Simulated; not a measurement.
# λ, α²F and ρ(T) of TaC (Fm-3m), part 2 of 3

Question: is the lattice of TaC (Fm-3m) stable, and if so, what are its coupling constant and resistivity?

DFT PBE, scalar-relativistic, plane waves, PAW; PAW set soft_1.

So far. Step 2 (Relaxing cell and atoms): The largest force is now zero by symmetry and the largest stress component 0.027 GPa, small enough for phonons. Step 3 (Resistivity: q 3×3×3, k 9×9×9, scattering 12×12×12): The run stops because a mode is imaginary on the scattering mesh, where no scattering rate is defined; denser k meshes, other smearings and, between solved wavevectors, finer q meshes show whether the instability is real. The relaxed cell has a = 4.476 Å (conventional setting).

### Step 4. Coupling and resistivity: q 4×4×4, k 12×12×12, scattering 16×16×16

The next rung changes the q mesh, which sets the reach of the force constants and couplings; the k mesh of the density and its response; the scattering mesh, which samples the Fermi surface.

Input file input.yaml:

```yaml
crystal:
  lattice:
    - [0.0, 2.2378791417, 2.2378791417]
    - [2.2378791417, 0.0, 2.2378791417]
    - [2.2378791417, 2.2378791417, 0.0]
  atoms:
    - { symbol: Ta, position: [0.0, 0.0, 0.0] }
    - { symbol: C, position: [0.5, 0.5, 0.5] }
kpoints:
  mp_grid: { grid: [12, 12, 12] }
hamiltonian:
  xc: pbe
  pseudopotentials: { kind: paw, paw: { folder: soft_1 } }
scf:
  occupations: { method: methfessel_paxton, width: 0.2 }
output:
  eigenvalues: true
phonons:
  method: dfpt
  qmesh: [4, 4, 4]
  temperatures: { t_max: 1000, t_step: 50 }
  qpath:
    path:
      - [[0.0, 0.0, 0.0], [0.5, 0.0, 0.5], [0.625, 0.25, 0.625]]
      - [[0.375, 0.375, 0.75], [0.0, 0.0, 0.0], [0.5, 0.5, 0.5], [0.5, 0.25, 0.75], [0.5, 0.0, 0.5]]
    npoints: 6
  electrical_resistivity:
    mesh: [16, 16, 16]
    temperatures: [20.0, 50.0, 80.0, 100.0, 150.0, 200.0, 273.0, 300.0, 400.0, 500.0, 600.0, 800.0]
  superconductivity: { mesh: [16, 16, 16] }
```

Launch:

```bash
> dft run input.yaml --threads 16 --pin off --max-ram 92160MiB --backend cuda --events-out ev --progress --plain --runs-dir out --max-vram 78GiB
```

Numbers of over 12 decimals in the logs are rounded to 6 here.

What it wrote:

```text
[...]
Crystal: 2 atoms, lattice volume = 22.415 Å³
Basis set: ecut = 420 eV, 411 PW (Γ), exchange–correlation on 48×48×48 points (8 copies of the dense FFT grid, shifted against one another)
Bands: 13, of which v1, the nominal top of the filled ones, is band 9 counted from 1 (8 counted from 0)
Symmetry: 48 space group operations
k-points: 72 of 1728
[...]
SCF iter   1: F=—  HF=-10186.341300 eV  |F-HF|=—  |Δ(HF+E_count)|=         —  Δρ=1.10e-1  dr2=3.85e0  ethr=3.10e-3  ⟨swp⟩=5.0  Hψ=10469  notcnv=0
automatic band count: the SCF goes on with 17 bands, as 13 were too few: they end inside the smearing window of the response
[...]
SCF iter   2: F=—  HF=-10185.922597 eV  |F-HF|=—  |Δ(HF+E_count)|=   4.19e-1  S|Δr|=    0.00e0  Δρ=8.22e-2  dr2=2.18e0  ethr=3.10e-3  ⟨swp⟩=1.7  Hψ=1876  notcnv=0  defer=72
[...]
SCF iter   9: F=-10185.371760 eV  HF=-10185.371760 eV  |F-HF|=0.00e0  |Δ(HF+E_count)|=  2.36e-11  S|Δr|=    0.00e0  Δρ=2.56e-8  dr2=7.42e-14  ethr=1.00e-12  ⟨swp⟩=8.7  Hψ=5114  notcnv=0
SCF 1 converged in 9 iterations: F = -10185.371760 eV  dr2 = 7.42e-14
[...]
phonons: the bands overlap, so this run is a metal and interpolates without the dipole-dipole term. If the crystal is really an insulator or semiconductor, its LO-TO splitting is missing
[...]
NSCF: frozen V_eff on 72 k-points, pencils in batches of 32, up to order 68
[...]
NSCF: frozen V_eff on 72 k-points
[...]
DFPT response loops at q = (0, 0, 0) (fractional): preconditioner auto → Kerker (q_TF=auto, 2.605 Å⁻¹) (partly filled bands, converged f_vac=0.000); β = 1.00, the filter's whole step (`scf.mixing.beta` (0.50) is not read by the response loops under this deck's `scf.mixing.preconditioner`; to damp them name `kerker` or `kerker_dos`, under which they read `scf.mixing.beta`, and type it under 1.00, their step now; both keys bind the ground state too); Anderson in place of MSR1; while a model of the screening serves, it and β = 1 on shorter waves in the place of filter and β
[...]
SCF 2 converged in 9 iterations: F = -10185.371760 eV  dr2 = 7.52e-14
[...]
SCF converged after 9 iterations
[...]
Hall coefficient in a weak field at 20 K (a third of the trace): -1.182e-10 m³/C (as a tensor it moves by 9.0 % between the two finest meshes); by each state's relaxation time: -1.252e-10 m³/C; by a constant relaxation time: -1.030e-10 m³/C
  mean free path at 50 K (of a tensor a third of its trace): 146 nm by what each carries, 106 by the Fermi surface alone
[...]
the resistivity times a path that all electrons share, by the Fermi surface of the deck's mesh alone (a third of the trace): 7.088e-16 Ω·m²
  not converged in the mesh (λ; λ_tr; the resistivity at 20 K by 7.29 %; the resistivity at 50 K by 5.40 %; the resistivity at 80 K by 3.25 %; the resistivity at 100 K by 2.16 %): between neighbouring meshes, the two finest first, λ moves by 2.10 % and 2.99 %, λ_tr by 3.87 % and 1.87 % and the resistivity by up to 7.29 % and 27.62 %; an estimate, no bound, puts it up to 2.8e-7 % above the Boltzmann equation's exact value after up to 6 iterations (at most 30 are made, fewer where the estimate is under 1.0e-6 % of each spin channel's own resistivity)
  vibrations of 64 cells: unjudged by the run; compare a larger repeat
  the changes of the potential over all sites missed a rigid shift's by 0.00 % (the site terms' by 0.00 %)
  at the force constants' own smearing the fine mesh and the k-points of their solves give squared frequencies that differ by 59.1 % of the larger at the most, at (0, 0, -0.5)
--- Superconductivity: potentials and phonons of a 4×4×4 supercell ---
           mesh         λ    ħω_log (meV)  μ* declared at (meV)
       16×16×16    0.7911          21.501               37.807
          8×8×8    0.7745          21.759               37.846
          4×4×4    0.7976          21.328               36.860
  λ by the species' shares of the modes' patterns: Ta 0.6136, C 0.1775
  with the Fermi level up to 82.8 meV (the hardest mode) off, states and modes as they are: density of states 0.3100 to 0.3206 /eV of one spin and cell, λ 0.7790 to 0.8065
  transition temperature on the deck's mesh (K), isotropic and anisotropic, restricted to the Fermi surface (FSR) and over the full bandwidth (FBW), and the last with the density of states resolved in a narrower window:
        μ*   McMillan   Allen–Dynes      iso. FSR      iso. FBW    aniso. FSR    aniso. FBW  narrow window
      0.08     12.996        13.776        12.098        12.089        12.340        12.323         12.329
      0.10     11.427        12.042        10.340        10.333        10.576        10.562         10.566
      0.12      9.921        10.404         8.748         8.743         8.977         8.966          8.969
      0.13      9.196         9.623         8.013         8.010         8.238         8.229          8.231
      0.14      8.491         8.867         7.319         7.317         7.539         7.532          7.533
      0.16      7.145         7.435         6.050         6.051         6.260         6.257          6.256
      0.20      4.753         4.918         3.969         3.974         4.155         4.158          4.154
  isotope coefficients −∂ln Tc/∂ln M under μ* = 0.13, the force constants as they are, of the isotropic transitions restricted to the Fermi surface and over the full bandwidth: Ta 0.447 and 0.447, C -0.023 and -0.023
  gaps at the Fermi level over the full bandwidth under μ* = 0.1, 2.640 K: 1.313 to 1.898 meV
[...]
not converged in the mesh (λ): between neighbouring meshes, the two finest first, λ moves by 2.10 % and 2.99 % and the anisotropic transition temperature over the full bandwidth at μ* = 0.13 by 4.06 % and 8.04 %; converged means that the two finest part by at most 2.00 % and 5.00 %
  vibrations of 64 cells: unjudged by the run; compare a larger repeat
[...]
```

The job ended after 23 s (1 × NVIDIA GB200 with 16 threads of Arm Neoverse V2, shared host; peak memory 3.8 GiB).

This step gave:

```yaml
zero_point_energy: 0.1349 eV/cell
share_of_imaginary_modes_in_the_plain_interpolation_between_solved_wavevectors: 0
highest_frequency_solved_or_plainly_interpolated: 649.0 cm⁻¹
debye_temperature_second_moment: 802 K
resistivity_at_300_k: 16.2 μΩ cm
coupling_constant_lambda: 0.7911
density_of_states_at_the_fermi_level: 0.3142 states/eV a spin and cell
log_mean_phonon_energy_omega_log: 21.5 meV
transport_coupling_constant_lambda_tr: 1.043, 1.043, 1.043 (xx, yy, zz)
drude_plasma_energy: 8.168, 8.168, 8.168 eV (xx, yy, zz)
resistivity_times_mean_free_path: 7.088, 7.088, 7.088 × 10⁻¹⁶ Ω m² (xx, yy, zz)
second_moment_phonon_energy_omega: 37.81 meV
coupling_lambda_by_branch: 0.28, 0.176, 0.16, 0.0552, 0.0542, 0.0662 (branches by rank of frequency)
```

The Eliashberg function α²F has structure finer than the step of the table below, so its rows give means over 2.5 meV, whole bins alone (the curve runs from 0.323 to 82.5 meV). Peaks (meV: height): α²F 13.26: 0.607, 19.08: 0.709, 74.71: 1.07, 76.65: 0.662; α²F tr 13.26: 0.959, 19.08: 0.882, 74.71: 1.27, 76.65: 0.760.

The Eliashberg function α²F by phonon energy; means over each step:

```
phonon energy (meV)      α²F   α²F tr
                2.5   5.8e-5   3.9e-6
                5.0   7.1e-4   1.8e-4
                7.5  0.00221   8.9e-4
               10.0   0.0413   0.0577
               12.5    0.484    0.717
               15.0    0.481    0.702
               17.5    0.426    0.565
               20.0    0.464    0.554
               22.5  0.00966  0.00926
               25.0        0        0
               27.5        0        0
               30.0        0        0
               32.5        0        0
               35.0        0        0
               37.5        0        0
               40.0        0        0
               42.5        0        0
               45.0        0        0
               47.5        0        0
               50.0        0        0
               52.5        0        0
               55.0        0        0
               57.5        0        0
               60.0        0        0
               62.5        0        0
               65.0        0        0
               67.5    0.110   0.0834
               70.0    0.321    0.291
               72.5    0.527    0.512
               75.0    0.775    0.908
               77.5    0.518    0.621
               80.0    0.326    0.412
```

The run reports squared frequencies that differ by up to 59 % between the solve mesh and the fine mesh. By its own test the run is not converged in the mesh. λ = 0.791 and 16.2 μΩ cm at 300 K.

### Step 5. Electron–phonon run: q 4×4×4, k 12×12×12, scattering 20×20×20

The next rung changes the scattering mesh, which samples the Fermi surface.

input.yaml, as its differences from that of step 4:

```diff
@@ -27,4 +27,4 @@
   electrical_resistivity:
-    mesh: [16, 16, 16]
+    mesh: [20, 20, 20]
     temperatures: [20.0, 50.0, 80.0, 100.0, 150.0, 200.0, 273.0, 300.0, 400.0, 500.0, 600.0, 800.0]
-  superconductivity: { mesh: [16, 16, 16] }
+  superconductivity: { mesh: [20, 20, 20] }
```

What it wrote:

```text
[...]
Crystal: 2 atoms, lattice volume = 22.415 Å³
Basis set: ecut = 420 eV, 411 PW (Γ), exchange–correlation on 48×48×48 points (8 copies of the dense FFT grid, shifted against one another)
Bands: 13, of which v1, the nominal top of the filled ones, is band 9 counted from 1 (8 counted from 0)
Symmetry: 48 space group operations
k-points: 72 of 1728
[...]
0.16      7.321         7.623         6.217         6.218         6.438         6.433          6.434
      0.20      4.910         5.083         4.110         4.114         4.307         4.307          4.306
[...]
not converged in the mesh (λ, the transition temperature): between neighbouring meshes, the two finest first, λ moves by 3.42 % and 2.92 % and the anisotropic transition temperature over the full bandwidth at μ* = 0.13 by 7.19 % and 2.63 %; converged means that the two finest part by at most 2.00 % and 5.00 %
  vibrations of 64 cells: unjudged by the run; compare a larger repeat
[...]
[key lines of the parts left out:]
SCF converged after 9 iterations
```

Wall time 27 s (1 × NVIDIA GB200 with 16 threads); peak memory 3.7 GiB.

This step gave:

| Property | Result |
| --- | --- |
| resistivity at 300 K | 16.48 μΩ cm |
| coupling constant λ | 0.7996 |
| density of states at the Fermi level | 0.3154 states/eV a spin and cell |
| log mean phonon energy ħω_log | 21.37 meV |
| transport coupling constant λ_tr | 1.061, 1.061, 1.061 (xx, yy, zz) |
| resistivity times mean free path | 7.071, 7.071, 7.071 × 10⁻¹⁶ Ω m² (xx, yy, zz) |
| second-moment phonon energy ħω₂ | 37.61 meV |
| coupling λ by branch | 0.288, 0.177, 0.16, 0.0548, 0.0544, 0.0663 (branches by rank of frequency) |

The Eliashberg function α²F has structure finer than the step of the table below, so its rows give means over 2 meV, whole bins alone (the curve runs from 0.323 to 82.5 meV). Peaks (meV: height): α²F 12.6: 0.641, 19.1: 0.685, 74.7: 1.11, 76.7: 0.635; α²F tr 13.3: 1.03, 19.1: 0.842, 74.7: 1.34, 76.7: 0.716.

Table of Eliashberg function α²F by phonon energy; means over each step:

```
phonon energy (meV)      α²F   α²F tr
                  2   2.5e-5   2.2e-6
                  4   4.1e-4   9.0e-5
                  6  0.00114   3.7e-4
                  8  0.00269  0.00115
                 10   0.0402   0.0565
                 12    0.429    0.630
                 14    0.523    0.799
                 16    0.467    0.675
                 18    0.436    0.551
                 20    0.485    0.566
                 22   0.0235   0.0228
                 24        0        0
                 26        0        0
                 28        0        0
                 30        0        0
                 32        0        0
                 34        0        0
                 36        0        0
                 38        0        0
                 40        0        0
                 42        0        0
                 44        0        0
                 46        0        0
                 48        0        0
                 50        0        0
                 52        0        0
                 54        0        0
                 56        0        0
                 58        0        0
                 60        0        0
                 62        0        0
                 64        0        0
                 66  0.00219  0.00102
                 68    0.172    0.134
                 70    0.311    0.284
                 72    0.493    0.468
                 74    0.735    0.817
                 76    0.666    0.797
                 78    0.487    0.590
                 80    0.331    0.418
```

The run reports squared frequencies that differ by up to 59 % between the solve mesh and the fine mesh. By its own test the run is not converged in the mesh. λ = 0.800 and 16.5 μΩ cm at 300 K, against 0.791 and 16.2 in the run with q 4×4×4, k 12×12×12, scattering 16×16×16 (+1.1 % and +1.7 %).

### Step 6. Electron–phonon run: q 4×4×4, k 20×20×20, scattering 28×28×28

The next rung changes the k mesh of the density and its response; the scattering mesh, which samples the Fermi surface.

input.yaml, as its differences from that of step 5:

```diff
@@ -9,3 +9,3 @@
 kpoints:
-  mp_grid: { grid: [12, 12, 12] }
+  mp_grid: { grid: [20, 20, 20] }
 hamiltonian:
@@ -27,4 +27,4 @@
   electrical_resistivity:
-    mesh: [20, 20, 20]
+    mesh: [28, 28, 28]
     temperatures: [20.0, 50.0, 80.0, 100.0, 150.0, 200.0, 273.0, 300.0, 400.0, 500.0, 600.0, 800.0]
-  superconductivity: { mesh: [20, 20, 20] }
+  superconductivity: { mesh: [28, 28, 28] }
```

What it wrote:

```text
[...]
Crystal: 2 atoms, lattice volume = 22.415 Å³
Basis set: ecut = 420 eV, 411 PW (Γ), exchange–correlation on 48×48×48 points (8 copies of the dense FFT grid, shifted against one another)
Bands: 13, of which v1, the nominal top of the filled ones, is band 9 counted from 1 (8 counted from 0)
Symmetry: 48 space group operations
k-points: 256 of 8000
[...]
0.20      5.215         5.405         4.376         4.374         4.589         4.578          4.581
[...]
converged in the mesh: between neighbouring meshes, the two finest first, λ moves by 1.52 % and 6.97 % and the anisotropic transition temperature over the full bandwidth at μ* = 0.13 by 2.32 % and 14.15 %; converged means that the two finest part by at most 2.00 % and 5.00 %
  vibrations of 64 cells: unjudged by the run; compare a larger repeat
[...]
[key lines of the parts left out:]
SCF converged after 9 iterations
```

It took 48 s on 1 × NVIDIA GB200 with 16 threads; peak memory 3.9 GiB; 7.8 min of CPU time.

This step gave:

| Quantity | Value |
| --- | --- |
| zero-point energy | 0.1364 eV/cell |
| highest frequency, solved or plainly interpolated | 664.5 cm⁻¹ |
| Debye temperature (second moment) | 809 K |
| resistivity at 300 K | 16.9 μΩ cm |
| coupling constant λ | 0.8163 |
| density of states at the Fermi level | 0.3169 states/eV a spin and cell |
| log mean phonon energy ħω_log | 21.11 meV |
| transport coupling constant λ_tr | 1.091, 1.091, 1.091 (xx, yy, zz) |
| Drude plasma energy | 8.183, 8.183, 8.183 eV (xx, yy, zz) |
| resistivity times mean free path | 7.037, 7.037, 7.037 × 10⁻¹⁶ Ω m² (xx, yy, zz) |
| second-moment phonon energy ħω₂ | 37.33 meV |
| coupling λ by branch | 0.3, 0.18, 0.16, 0.055, 0.0547, 0.0666 (branches by rank of frequency) |

By its own test the run is not converged in the mesh. λ = 0.816 and 16.9 μΩ cm at 300 K, against 0.800 and 16.5 in the run with q 4×4×4, k 12×12×12, scattering 20×20×20 (+2.1 % and +2.5 %).

(Continued in part 3 of 3.)

[Logs are printed without paths, hosts, clocks, repeated set-up lines and the standing remarks that a program may print on its own settings, such as how far it seeks lower states.]

[Hosts, paths, dates, database ids (printed as entryN), source tags and the programs' standing remarks are cut or masked in the printed files.]
